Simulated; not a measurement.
# LiTaO2 (model structure): convergence and level of theory in optics, part 2 of 2

Settings are changed, step by step, from a base run on LiTaO2 (model structure). The cell was made here by substitution or stacking, whether or not such a phase is known. It was built so: All S replaced by O and V replaced by Ta in the P-3m1 structure of LiVS2.

DFT, PBE, plane-wave PAW, default files, scalar-relativistic, independent-particle optical response without local fields.

So far. Step 4 (Sum at the mesh points, 17×17×8): The Drude plasma energy along the first axis goes from 5.61 to 4.86 eV, in 4.5 % of the base run's time.

## Step 5: Norm-conserving files (continued)

Level of this step: DFT, PBE, plane waves, norm-conserving files, scalar-relativistic, independent-particle optical response without local fields.

The Im ε, E ∥ x or y has structure finer than the step of the table below, so its rows give means over 0.5 eV, whole bins alone (the curve runs from 0.3 to 22 eV). Peaks (eV: height): base run 3.90: 3.21, 8.25: 7.38, 16.10: 2.08; norm-conserving files 3.90: 3.21, 8.25: 7.39, 16.10: 2.11.

The runs together, line E ∥ x or y. Im ε, E ∥ x or y against photon energy; means over each step:

```
photon energy (eV)  base run  norm-conserving files
               1.0      54.9                   54.7
               1.5      12.9                   12.8
               2.0      3.90                   3.87
               2.5      1.86                   1.85
               3.0     0.968                  0.967
               3.5      1.22                   1.21
               4.0      2.73                   2.73
               4.5      1.89                   1.90
               5.0      1.54                   1.55
               5.5      1.32                   1.33
               6.0      2.04                   2.06
               6.5      3.44                   3.46
               7.0      4.55                   4.56
               7.5      6.07                   6.09
               8.0      6.96                   6.99
               8.5      7.23                   7.24
               9.0      6.74                   6.74
               9.5      6.34                   6.35
              10.0      5.69                   5.65
              10.5      3.33                   3.30
              11.0      2.12                   2.09
              11.5      1.73                   1.74
              12.0      1.72                   1.71
              12.5      1.41                   1.41
              13.0      1.23                   1.23
              13.5      1.27                   1.28
              14.0      1.42                   1.43
              14.5      1.63                   1.65
              15.0      1.87                   1.89
              15.5      1.75                   1.78
              16.0      2.00                   2.04
              16.5      1.81                   1.81
              17.0      1.67                   1.67
              17.5      1.59                   1.60
              18.0      1.63                   1.63
              18.5      1.74                   1.75
              19.0      1.67                   1.68
              19.5      1.80                   1.82
              20.0      1.65                   1.66
              20.5      1.53                   1.54
              21.0      1.40                   1.41
              21.5     0.971                  0.973
```

The conductivity's main peak above 1 eV hardly moves (9.857 to 9.844 eV) and the Drude plasma energy along the first axis stays at 5.61 eV, at about the same cost.

## Step 6: All-electron LAPW

An all-electron basis checks the pseudopotential approximation; it sums at mesh points, without interpolation.

This step: DFT, PBE, all-electron LAPW, scalar-relativistic, independent-particle optical response without local fields.

File input.yaml:

```yaml
crystal:
  lattice:
    - [2.853369915, 0.0, 0.0]
    - [-1.4266849575, 2.4710908328, 0.0]
    - [0.0, 0.0, 5.5767848403]
  atoms:
    - { symbol: Ta, position: [0.0, 0.0, 0.0] }
    - { symbol: O, position: [0.6666666667, 0.3333333333, 0.744625671] }
    - { symbol: O, position: [0.3333333333, 0.6666666667, 0.255374329] }
    - { symbol: Li, position: [0.0, 0.0, 0.5] }
kpoints:
  mp_grid: { grid: [12, 12, 6] }
scf:
  occupations: { method: fermi_dirac, width: 0.05 }
hamiltonian:
  xc: pbe
  pseudopotentials: { kind: all_electron, lapw: {} }
output:
  optics:
    e_range: [0, 22]
    de: 0.05
    sigma: 0.2
    drude_damping: 0.1
    nscf_kmesh: { grid: [18, 18, 8] }
    bands: { spectra_wanted_up_to: 22 }
```

The run is started by

```
$ dft run input.yaml --threads 4 --pin off --max-ram 8192MiB --backend cpu --events-out ev --progress --plain --runs-dir out
```

Numbers of over 12 decimals in the logs are rounded to 6 here.

The program printed:

```text
[...]
Crystal: 4 atoms, lattice volume = 39.322 Å³
Basis set: ecut = 443.429018 eV, 835 PW (Γ), exchange–correlation at level 2
Bands: 39, of which v1, the nominal top of the filled ones, is band 32 counted from 1 (31 counted from 0)
[...]
k-points: 100 of 864
[...]
SCF 1 converged in 11 iterations: F = -428874.059975 eV  dr2 = 3.46e-12
[...]
SCF converged after 11 iterations
Free energy (F): -428874.059975 eV
[...]
Fermi energy:    16.231022 eV
[...]
(head of the table of spectra)
# intraband_term = drude
# n_periodic_directions = 3
[...]
# f_sum_interband_n_eff(xx yy zz) = 23.198162 23.198162 24.011712
# fermi_ev = 16.273728
# fermi_mp_grid = 18 18 8
# fermi_mp_shift = 0 0 0
# occupation_method = fermi_dirac
# smearing_width_ev = 5e-2
# intraband_participation_number = 193.116089 of 2592 mesh points
# intraband_mesh_spread = 0.797419
# drude_damping_ev = 1e-1
[...]
# drude_plasma_energy_ev(xx yy zz) = 5.103996 5.103996 1.004639
[...]
# f_sum_intraband_n_eff(xx yy zz) = 0.742911 0.742911 0.028783
# f_sum_n_eff(xx yy zz) = 23.941074 23.941074 24.040495 of n_electrons = 64.000000
# n_bands = 67
# n_bands_set_by = photon_energy
# valid_up_to_ev = 42.267016
```

Elapsed: 43 s, on 4 threads of Intel Xeon 6975P-C (Granite Rapids), shared host; peak memory 1.6 GiB.

Numbers from this step:

| Property | Result |
| --- | --- |
| Drude plasma energy, first axis | 5.104 eV |
| bands summed | 67 |
| spectra valid up to | 42.27 eV |
| electrons in the f-sum | 23.94 |

The sum runs over mesh points 0.14 Å⁻¹ apart with no interpolation, so peaks are partly noise of the mesh, and the Drude plasma energy, a sum over the Fermi surface, isn't converged.

The Im ε, E ∥ x or y has structure finer than the step of the table below, so its rows give means over 1 eV, whole bins alone (the curve runs from 0.3 to 22 eV). Peaks (eV: height): base run 3.9: 3.21, 8.2: 7.38, 16.1: 2.08; all-electron LAPW 3.9: 3.19, 8.2: 7.69, 16.1: 2.08.

The runs together, line E ∥ x or y. Table of Im ε, E ∥ x or y by photon energy; means over each step:

| photon energy (eV) | base run | all-electron LAPW |
| --- | --- | --- |
| 1 | 54.5 | 53.4 |
| 2 | 4.58 | 4.21 |
| 3 | 1.07 | 1.11 |
| 4 | 2.27 | 2.23 |
| 5 | 1.56 | 1.56 |
| 6 | 2.16 | 2.17 |
| 7 | 4.60 | 4.63 |
| 8 | 6.93 | 6.95 |
| 9 | 6.77 | 6.80 |
| 10 | 5.33 | 5.34 |
| 11 | 2.22 | 2.23 |
| 12 | 1.66 | 1.66 |
| 13 | 1.26 | 1.25 |
| 14 | 1.45 | 1.47 |
| 15 | 1.78 | 1.79 |
| 16 | 1.92 | 1.92 |
| 17 | 1.66 | 1.66 |
| 18 | 1.64 | 1.65 |
| 19 | 1.73 | 1.72 |
| 20 | 1.66 | 1.64 |
| 21 | 1.35 | 1.45 |

The Drude plasma energy along the first axis goes from 5.61 to 5.10 eV, in 31 % of the base run's time. Part of this change is the error of a sum at mesh points without interpolation, not the method.

## Step 7: Runs side by side

Times are for 4 threads of Intel Xeon 6975P-C (Granite Rapids), shared host. The series side by side:

```
no.                                                run  Drude plasma energy, first axis (eV)     time  memory (GiB)
  1                                           spectrum                                 5.613  2.4 min           1.7
  2  sum at the mesh points, 17×17×8 (k not converged)                                 4.858    6.3 s          0.78
  3                              norm-conserving files                                 5.606  2.2 min           3.7
  4                all-electron LAPW (k not converged)                                 5.104     43 s           1.6
```

## Step 8: Results

```yaml
main_peak_of_the_optical_conductivity_above_1_ev_first_axis: 9.86 eV
drude_plasma_energy_first_axis: 5.61 eV
```

The Drude plasma energy along the first axis moves most in “sum at the mesh points, 17×17×8” (-13 %) and “all-electron LAPW” (-9 %, partly through the sum over k). It changes by under 1 % in “norm-conserving files”. Along x the bare Drude plasma energy is 5.6 eV; Re ε first rises through zero at 3.41 eV, far lower, because interband transitions screen the carriers. Across the runs of step 7 the Drude plasma energy, first axis runs from 4.86 eV (sum at the mesh points, 17×17×8 (k not converged)) to 5.61 eV (spectrum), while the wall time spans a factor of 22. In the base run ε includes the program's bounded estimate of what the bands above those summed add. The carriers' damping of 0.1 eV is typed, not computed; at 0.8 eV the carriers give 7 % of Im ε along the first axis; the rest comes from the sum over bands, which at low energy also holds close bands and the noise of the mesh. The run has no spin polarisation; magnetic order or correlation, untested here, could change the spectrum. Spin-orbit coupling is left out although heavy atoms are present. The Fermi-Dirac width of 0.05 eV acts as an electron temperature of 580 K in the carriers' term.

[Logs are printed without paths, hosts, clocks, repeated set-up lines and the standing remarks that a program may print on its own settings, such as how far it seeks lower states.]

[Hosts, paths, dates, database ids (printed as entryN), source tags and the programs' standing remarks are cut or masked in the printed files.]
